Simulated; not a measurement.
## The hydrogen interstitial H_i (10-fold void) in C (Fd-3m) at charge +1

How does the lattice of C (Fd-3m) respond to H_i (10-fold void) at charge +1, and which states lie at the filling edge? The model is a cell of 128 host atoms with 1 H put in.

Method: plane-wave PAW DFT, PBE; relaxation and single points of a defect supercell at fixed charge in a uniform background.

**1. Set-up**

The cell holds 129 atoms: 128 C and 1 H. Cell: a = 10.102 Å, b = 10.102 Å, c = 10.102 Å, α = 60.0°, β = 60.0°, γ = 60.0°. It derives from C (space group Fd-3m). Nearest the centre at fractional (0.188, 0.688, 0.688): H129 at 0.00 Å, C31 at 1.55 Å, C63 at 1.55 Å, C55 at 1.55 Å, C61 at 1.55 Å, C32 at 1.79 Å, C24 at 1.79 Å, C30 at 1.79 Å. The cell carries charge +1.

Screening for the image-charge correction: ε∞ = 5.87, ε0 = 5.87, from a response run on this crystal (DFPT, PBEsol) at that run's own cell.

The cell's shortest repeat is 10.1 Å.

**2. Geometry, PBE**

Each atom starts 0.05 Å or so off its site in a random direction: a symmetric start keeps its symmetry, and would miss off-centre moves and Jahn–Teller distortions. Forces are taken at the zone centre alone. The cell holds 1 electron fewer than the neutral one, with a uniform background that keeps it neutral on the whole.

qp1.relax_smeared/input.yaml

```yaml
crystal:
  lattice:
    - [0.0, 7.14324235, 7.14324235]
    - [7.14324235, 0.0, 7.14324235]
    - [7.14324235, 7.14324235, 0.0]
  atoms:
    - { symbol: C, position: [0.0, 0.0, 0.0] }
    - { symbol: C, position: [0.0625, 0.0625, 0.0625] }
[... 2 atom lines left out ...]
    - { symbol: C, position: [0.0, 0.0, 0.5] }
    - { symbol: C, position: [0.0625, 0.0625, 0.5625] }
    - { symbol: C, position: [0.0, 0.0, 0.75] }
[... 9 atom lines left out ...]
    - { symbol: C, position: [0.0, 0.5, 0.0] }
    - { symbol: C, position: [0.0625, 0.5625, 0.0625] }
[... 3 atom lines left out ...]
    - { symbol: C, position: [0.0625, 0.5625, 0.5625] }
    - { symbol: C, position: [0.0, 0.5, 0.75] }
    - { symbol: C, position: [0.0625, 0.5625, 0.8125] }
    - { symbol: C, position: [0.0, 0.75, 0.0] }
    - { symbol: C, position: [0.0625, 0.8125, 0.0625] }
[... 2 atom lines left out ...]
    - { symbol: C, position: [0.0, 0.75, 0.5] }
    - { symbol: C, position: [0.0625, 0.8125, 0.5625] }
    - { symbol: C, position: [0.0, 0.75, 0.75] }
    - { symbol: C, position: [0.0625, 0.8125, 0.8125] }
[... 2 atom lines left out ...]
    - { symbol: C, position: [0.25, 0.0, 0.25] }
[... 1 atom line left out ...]
    - { symbol: C, position: [0.25, 0.0, 0.5] }
[... 1 atom line left out ...]
    - { symbol: C, position: [0.25, 0.0, 0.75] }
[... 1 atom line left out ...]
    - { symbol: C, position: [0.25, 0.25, 0.0] }
[... 5 atom lines left out ...]
    - { symbol: C, position: [0.25, 0.25, 0.75] }
    - { symbol: C, position: [0.3125, 0.3125, 0.8125] }
    - { symbol: C, position: [0.25, 0.5, 0.0] }
    - { symbol: C, position: [0.3125, 0.5625, 0.0625] }
[... 2 atom lines left out ...]
    - { symbol: C, position: [0.25, 0.5, 0.5] }
    - { symbol: C, position: [0.3125, 0.5625, 0.5625] }
    - { symbol: C, position: [0.25, 0.5, 0.75] }
    - { symbol: C, position: [0.3125, 0.5625, 0.8125] }
    - { symbol: C, position: [0.25, 0.75, 0.0] }
[... 1 atom line left out ...]
    - { symbol: C, position: [0.25, 0.75, 0.25] }
    - { symbol: C, position: [0.3125, 0.8125, 0.3125] }
    - { symbol: C, position: [0.25, 0.75, 0.5] }
    - { symbol: C, position: [0.3125, 0.8125, 0.5625] }
    - { symbol: C, position: [0.25, 0.75, 0.75] }
    - { symbol: C, position: [0.3125, 0.8125, 0.8125] }
[... 14 atom lines left out ...]
    - { symbol: C, position: [0.5, 0.25, 0.75] }
[... 5 atom lines left out ...]
    - { symbol: C, position: [0.5, 0.5, 0.5] }
    - { symbol: C, position: [0.5625, 0.5625, 0.5625] }
    - { symbol: C, position: [0.5, 0.5, 0.75] }
[... 3 atom lines left out ...]
    - { symbol: C, position: [0.5, 0.75, 0.25] }
[... 1 atom line left out ...]
    - { symbol: C, position: [0.5, 0.75, 0.5] }
[... 1 atom line left out ...]
    - { symbol: C, position: [0.5, 0.75, 0.75] }
[... 7 atom lines left out ...]
    - { symbol: C, position: [0.75, 0.0, 0.75] }
[... 17 atom lines left out ...]
    - { symbol: C, position: [0.75, 0.75, 0.0] }
[... 5 atom lines left out ...]
    - { symbol: C, position: [0.75, 0.75, 0.75] }
    - { symbol: C, position: [0.8125, 0.8125, 0.8125] }
    - { symbol: H, position: [0.1875, 0.6875, 0.6875] }
  host:
    repeats: [4, 4, 4]
    atoms:
      - { symbol: C, position: [0.0, 0.0, 0.0] }
      - { symbol: C, position: [0.25, 0.25, 0.25] }
total_charge: 1
basis:
  ecutwfc: 420
  xc_grid: 2
hamiltonian:
  xc: pbe
  pseudopotentials: { kind: paw, paw: { folder: soft_1 } }
kpoints:
  mp_grid: { grid: [1, 1, 1] }
scf:
  occupations: { method: fermi_dirac, width: 0.01 }
  max_iter: 80
output:
  forces: true
  charged_corrections:
    epsilon: 5.87
    static_epsilon: 5.87
    defect_position: [0.1875, 0.6875, 0.6875]
relax:
  f_tol: 0.01
  max_steps: 80
  random_displacement: { amplitude: 0.05, seed: 17 }
checkpoint:
  write: "../qp1.relax_smeared.run"
  compress: false
  write_wavefunctions: true
  write_every: 100000
```

Started as:

```bash
$ dft run input.yaml --threads 4 --pin off --max-ram 7536MiB --backend cpu --events-out ev --progress --plain --runs-dir out
```

Numbers of over 12 decimals in the logs are rounded to 6 here.

Log:

```text
[... repeated set-up lines and file paths are left out, and long positions are rounded to six places ...]
Engine: dft, aarch64-unknown-linux-gnu
Pseudopotentials: kind: paw
Pseudopotential: C, paw, valence charge 4, recommended cutoff 420 eV (normal), soft_1/C.paw
Pseudopotential: H, paw, valence charge 1, recommended cutoff 420 eV (normal), soft_1/H.paw
Functional definition: PBE
  parameter kappa = 0.804
  parameter beta = 0.066725
  exchange = pbe_x(kappa = kappa, mu = beta*pi^2/3)
  correlation = pbe_c(beta = beta)
Crystal: 129 atoms, lattice volume = 728.981 Å³
Basis set: ecut = 420 eV, 14211 PW (Γ), exchange–correlation on 144×144×144 points (8 copies of the dense FFT grid, shifted against one another)
Bands: 385, of which v1, the nominal top of the filled ones, is band 256 counted from 1 (255 counted from 0)
Symmetry: 1 space group operations
k-points: 1
Non-local potential: C, projectors of the file, l = 0: 2, l = 1: 2, l = 2: 1
Non-local potential: H, projectors of the file, l = 0: 2, l = 1: 1
PAW form: soft (Blöchl's): semilocal exchange-correlation on the pseudo side does not see the compensation charge
PAW one-centre angular grid: C, 110 points (default); XC on 64 Gauss nodes
PAW one-centre angular grid: H, 110 points (default); XC on 64 Gauss nodes
Initial density: superposition of atomic densities (chi_scale 0.1, normalization cell, long waves kept (reshape's long-wave potential 0.04 eV rms))
Initial wavefunctions: pseudopotential atomic-orbital guess
Functional: x = pbe(κ = 0.804, μ = 0.219515), c = pbe(β = 0.066725)
SCF iter   1: F=—  HF=-32149.842891 eV  |F-HF|=—  |Δ(HF+E_count)|=         —  Δρ=1.41e-1  dr2=1.04e2  ethr=3.10e-3  ⟨swp⟩=5.0  Hψ=1515  notcnv=0  defer=46
preconditioner: auto → Resta (q_TF=auto, 2.572 Å⁻¹)  ε∞=4.3  [insulator: Δε(μ)=2.380 eV  Ē_g=17.106 eV  σ=0.010 eV  W_gap=1.00  n_scr=180 (ndim 8)  ℏωp=31.1 eV  f_vac=0.000  D(μ)=0.00/eV (n_scr^D=0)  ε∞_Penn≈4.3]
SCF iter   2: F=—  HF=-32122.690310 eV  |F-HF|=—  |Δ(HF+E_count)|=    2.72e1  Δρ=7.77e-2  dr2=3.22e1  ethr=3.10e-3  ⟨swp⟩=3.0  Hψ=709  notcnv=0  defer=120
SCF iter   3: F=—  HF=-32111.926319 eV  |F-HF|=—  |Δ(HF+E_count)|=    1.08e1  Δρ=7.06e-3  dr2=1.85e-1  ethr=3.10e-3  ⟨swp⟩=3.0  Hψ=531  notcnv=0  defer=120
SCF iter   4: F=—  HF=-32112.141019 eV  |F-HF|=—  |Δ(HF+E_count)|=   2.15e-1  Δρ=2.01e-3  dr2=2.23e-2  ethr=3.60e-5  ⟨swp⟩=3.0  Hψ=709  notcnv=0  defer=120
SCF iter   5: F=—  HF=-32112.148438 eV  |F-HF|=—  |Δ(HF+E_count)|=   7.42e-3  Δρ=3.85e-4  dr2=5.62e-4  ethr=4.36e-6  ⟨swp⟩=2.0  Hψ=530  notcnv=0  defer=120
SCF iter   6: F=—  HF=-32112.149113 eV  |F-HF|=—  |Δ(HF+E_count)|=   6.75e-4  Δρ=9.48e-5  dr2=4.03e-5  ethr=1.10e-7  ⟨swp⟩=2.0  Hψ=521  notcnv=0  defer=120
SCF iter   7: F=—  HF=-32112.149142 eV  |F-HF|=—  |Δ(HF+E_count)|=   2.89e-5  Δρ=2.33e-5  dr2=2.51e-6  ethr=7.87e-9  ⟨swp⟩=2.0  Hψ=521  notcnv=0  defer=120
SCF iter   8: F=-32112.149143 eV  HF=-32112.149143 eV  |F-HF|=6.25e-8  |Δ(HF+E_count)|=   1.26e-6  Δρ=4.37e-6  dr2=8.39e-8  ethr=4.88e-10  ⟨swp⟩=3.0  Hψ=901  notcnv=0
SCF 1 converged in 8 iterations: F = -32112.149143 eV  dr2 = 8.39e-8
  greatest PAW one-centre occupation: 0.652 electrons in one spin orbital (limit 2), on the C atom at site 0 (counted from 0), in its partial waves of l = 0
relax step   1: F+E_penalty+E_count = -32112.14914310 eV  Δ(F+E_penalty+E_count) = +0.000e0 eV  max|allowed force component| = 3.577e0 eV/Å  Δτ_max = 0.0000 Å  (8 SCF iters, dr2 threshold 2.50e-6 eV, accepted)
[... the SCF cycles and remarks between the steps are left out from here to the last step ...]
relax step   2: F+E_penalty+E_count = -32118.12023805 eV  Δ(F+E_penalty+E_count) = -5.971e0 eV  max|allowed force component| = 1.795e0 eV/Å  Δτ_max = 0.0705 Å  (5 SCF iters, dr2 threshold 1.00e-4 eV, accepted)
relax step   3: F+E_penalty+E_count = -32119.55764477 eV  Δ(F+E_penalty+E_count) = -1.437e0 eV  max|allowed force component| = 1.346e0 eV/Å  Δτ_max = 0.2000 Å  (5 SCF iters, dr2 threshold 1.00e-4 eV, accepted)
relax step   4: F+E_penalty+E_count = -32119.78593162 eV  Δ(F+E_penalty+E_count) = -2.283e-1 eV  max|allowed force component| = 1.547e0 eV/Å  Δτ_max = 0.1430 Å  (4 SCF iters, dr2 threshold 1.00e-4 eV, accepted)
relax step   5: F+E_penalty+E_count = -32120.00166688 eV  Δ(F+E_penalty+E_count) = -2.157e-1 eV  max|allowed force component| = 1.427e0 eV/Å  Δτ_max = 0.1231 Å  (4 SCF iters, dr2 threshold 1.00e-4 eV, accepted)
relax step   6: F+E_penalty+E_count = -32120.28698132 eV  Δ(F+E_penalty+E_count) = -2.853e-1 eV  max|allowed force component| = 1.398e0 eV/Å  Δτ_max = 0.1932 Å  (4 SCF iters, dr2 threshold 1.00e-4 eV, accepted)
relax step   7: F+E_penalty+E_count = -32120.39894127 eV  Δ(F+E_penalty+E_count) = -1.120e-1 eV  max|allowed force component| = 4.373e-1 eV/Å  Δτ_max = 0.1539 Å  (5 SCF iters, dr2 threshold 1.00e-4 eV, accepted)
relax step   8: F+E_penalty+E_count = -32120.43817944 eV  Δ(F+E_penalty+E_count) = -3.924e-2 eV  max|allowed force component| = 2.340e-1 eV/Å  Δτ_max = 0.2000 Å  (4 SCF iters, dr2 threshold 1.87e-5 eV, accepted)
relax step   9: F+E_penalty+E_count = -32120.44211702 eV  Δ(F+E_penalty+E_count) = -3.938e-3 eV  max|allowed force component| = 1.655e-1 eV/Å  Δτ_max = 0.1086 Å  (4 SCF iters, dr2 threshold 5.36e-6 eV, accepted)
relax step  10: F+E_penalty+E_count = -32120.44370537 eV  Δ(F+E_penalty+E_count) = -1.588e-3 eV  max|allowed force component| = 1.168e-2 eV/Å  Δτ_max = 0.0144 Å  (3 SCF iters, dr2 threshold 7.85e-6 eV, accepted)
relax step  11: F+E_penalty+E_count = -32120.44370753 eV  Δ(F+E_penalty+E_count) = -2.159e-6 eV  max|allowed force component| = 1.156e-2 eV/Å  Δτ_max = 0.0000 Å  (4 SCF iters, accepted)
SCF iter   1: F=—  HF=-32120.443940 eV  |F-HF|=—  |Δ(HF+E_count)|=         —  Δρ=8.69e-5  dr2=2.97e-5  ethr=5.01e-8  ⟨swp⟩=4.0  Hψ=887  notcnv=0  defer=113
SCF iter   2: F=—  HF=-32120.443737 eV  |F-HF|=—  |Δ(HF+E_count)|=   2.03e-4  Δρ=4.49e-5  dr2=6.66e-6  ethr=5.80e-9  ⟨swp⟩=1.0  Hψ=443  notcnv=0  defer=113
SCF iter   3: F=—  HF=-32120.443735 eV  |F-HF|=—  |Δ(HF+E_count)|=   1.20e-6  Δρ=5.98e-6  dr2=1.64e-7  ethr=1.30e-9  ⟨swp⟩=2.0  Hψ=518  notcnv=0  defer=113
SCF iter   4: F=-32120.443735 eV  HF=-32120.443735 eV  |F-HF|=3.71e-10  |Δ(HF+E_count)|=   2.45e-8  Δρ=1.29e-6  dr2=7.45e-9  ethr=1.95e-11  ⟨swp⟩=4.0  Hψ=940  notcnv=0
SCF 12 converged in 4 iterations: F = -32120.443735 eV  dr2 = 7.45e-9
relax step  12: F+E_penalty+E_count = -32120.44373529 eV  Δ(F+E_penalty+E_count) = -2.776e-5 eV  max|allowed force component| = 6.291e-3 eV/Å  Δτ_max = 0.0023 Å  (4 SCF iters, accepted)
NSCF: frozen V_eff on 1 k-points
the band table was solved once a step of the walk had ended and its energy, with any forces and stress, was formed, with the checks that follow a solve (1726 applications of the Hamiltonian). They found nothing against the state; [...]
SCF converged after 4 iterations
Free energy (F): -32120.443735 eV
Harris-Foulkes:  -32120.443735 eV  (|F-HF|=3.71e-10)
Internal energy: -32120.443735 eV  (E = F + TS)
E sigma→0 (E₀):  -32120.443735 eV
Fermi energy:    14.212889 eV
--- Per-component energies (eV) ---
  E_band       = 2230.051569
  E_kinetic    = 11528.890492
  E_local      = -7123.554175  (includes V_loc(G=0)·N_el)
  E_nonlocal   = 2920.221268
  E_hartree    = 1713.014748
  E_xc         = -6101.927600
  E_vxc        = -7535.595375  (∫ρ·V_xc dr)
  E_paw        = -12796.876722  (= ΣΔE_a)
  E_vpaw       = -985.941516  (= ΣTr[D̂ρ^β])
  E_aug_tail   = 0.001648  (compensation charges beyond the density's cutoff)
  E_ewald      = -22260.213395
  E_smearing   = -0.000000  (= −TS)
  E_closure    = -0.000000  (closes the sum)
  E_deformation_potential = 21.525200  (in the stress; not in F)
  Σ components = -32120.443735   (vs F -32120.443735, Δ=0.00e0)
--- Forces (eV/Å), atoms counted from 1 ---
  atom   1  C     -0.00004992     0.00054206    -0.00019381
  atom   2  C      0.00061746    -0.00045512     0.00048633
  [... 21 atoms left out ...]
  atom  24  C      0.00163359    -0.00166967    -0.00065967
  [... 5 atoms left out ...]
  atom  30  C     -0.00052580     0.00061546    -0.00212839
  atom  31  C      0.00189594    -0.00092362     0.00576200
  atom  32  C      0.00032118    -0.00178709    -0.00428564
  [... 22 atoms left out ...]
  atom  55  C     -0.00164471     0.00203903     0.00095516
  atom  56  C      0.00358119    -0.00171793     0.00011770
  [... 4 atoms left out ...]
  atom  61  C     -0.00223732    -0.00124793     0.00159715
  atom  62  C      0.00148159    -0.00068983     0.00096061
  atom  63  C     -0.00142750     0.00256253     0.00259232
  [... 65 atoms left out ...]
  atom 129  H     -0.00048569     0.00000694     0.00004357
  max |Σ_I F_I| component: 7.58e-6 eV/Å
--- Charged-cell corrections in eV (Makov–Payne, q = +1.000 e, ε = 5.870) ---
  F (periodic)     = -32120.443735  (uncorrected; the corrections below are reported, never added to it)
  E_corr1          = +0.393627  (monopole, q²α_M/2εL)
  F Makov-Payne    = -32120.050109  (F + E_corr1; no measured alignment; for a localised charge, not one spread in a band: unchecked)
  no potential alignment in this run, which stands beside a crystal: run the host's input off dft write-host-input, and read the two finished runs by dft place-levels (neither reads a slab, a wire or a sheet, whose cell leaves a vacuum)
--- Band table (eV) ---
  k-point 0: bands = ["-8.2580", "-7.0548", "-6.6127", "-6.4341", [... 377 left out ...] "24.7228", "24.7244", "24.7313", "24.7338"]
--- Relaxed structure (12 steps of the walk, 12 accepted, 0 SCFs on fresh bases) ---
  F+E_penalty+E_count = -32120.44373529 eV   max|allowed force component| = 6.291e-3 eV/Å
  atoms:
    - { symbol: C, position: [0.000159, 0.001048, -0.001029] }
    - { symbol: C, position: [0.062593, 0.063449, 0.061559] }
    [... 21 atoms left out ...]
    - { symbol: C, position: [0.035531, 0.571177, 0.821126] }
    [... 5 atoms left out ...]
    - { symbol: C, position: [0.061614, 0.813465, 0.561748] }
    - { symbol: C, position: [-0.008234, 0.757013, 0.749796] }
    - { symbol: C, position: [0.061690, 0.813658, 0.812225] }
    [... 22 atoms left out ...]
    - { symbol: C, position: [0.277579, 0.491110, 0.739218] }
    - { symbol: C, position: [0.321363, 0.561848, 0.810553] }
    [... 4 atoms left out ...]
    - { symbol: C, position: [0.250400, 0.750737, 0.499753] }
    - { symbol: C, position: [0.313381, 0.813500, 0.561176] }
    - { symbol: C, position: [0.251427, 0.750840, 0.748119] }
    [... 65 atoms left out ...]
    - { symbol: H, position: [0.156560, 0.587430, 0.780312] }
```

Wall time 2.1 min (4 threads of Arm Neoverse N1, shared host); peak memory 1.2 GiB.

Step by step:

| step | energy less that of the first step (eV) | largest force component (eV/Å) |
| --- | --- | --- |
| 1 | 0.0000 | 3.5775 |
| 2 | -5.9711 | 1.7952 |
| 3 | -7.4085 | 1.3458 |
| 4 | -7.6368 | 1.5474 |
| 5 | -7.8525 | 1.4268 |
| 6 | -8.1378 | 1.3984 |
| 7 | -8.2498 | 0.4373 |
| 8 | -8.2890 | 0.2340 |
| 9 | -8.2930 | 0.1655 |
| 10 | -8.2946 | 0.0117 |
| 11 | -8.2946 | 0.0116 |
| 12 | -8.2946 | 0.0063 |

The atoms that moved most (Å, from the sites as typed, ahead of the random displacement, the mean shift of all atoms taken out):

| atom | dx | dy | dz | length |
| --- | --- | --- | --- | --- |
| H129 | -0.051 | 0.444 | -0.938 | 1.039 |
| C55 | -0.140 | 0.122 | 0.131 | 0.227 |
| C24 | 0.124 | -0.129 | -0.133 | 0.223 |
| C56 | -0.018 | 0.051 | 0.056 | 0.078 |
| C31 | 0.049 | -0.058 | -0.011 | 0.077 |
| C87 | -0.014 | 0.029 | 0.040 | 0.051 |
| C128 | 0.033 | -0.036 | -0.007 | 0.049 |
| C54 | -0.033 | 0.005 | 0.035 | 0.048 |

The largest force component ends at 0.0063 eV/Å, within the tolerance of 0.01 eV/Å. The energy fell by 8.29 eV, counted from the randomly displaced start.

Neighbours of H129 at the end:

| atom | distance (Å) |
| --- | --- |
| C55 | 1.149 |
| C24 | 1.149 |
| C56 | 1.712 |
| C31 | 1.713 |
| C17 | 2.063 |
| C54 | 2.065 |
| C63 | 2.117 |
| C32 | 2.117 |

Among the atoms that came to bonding distance: C24–H129 1.15 Å (from 1.79); C55–H129 1.15 Å (from 1.55).

(Continued in part 2 of 2.)

[Logs are printed without paths, hosts, clocks, repeated set-up lines and the standing remarks that a program may print on its own settings, such as how far it seeks lower states.]

[Hosts, paths, dates, database ids (printed as entryN), source tags and the programs' standing remarks are cut or masked in the printed files.]

[A defect's name tells the site on which it was built; relaxed atoms can leave that site.]

[For some hosts the program warned that the k-mesh of the response run may be too coarse for force constants and the static dielectric constant; such warnings are not shown here.]
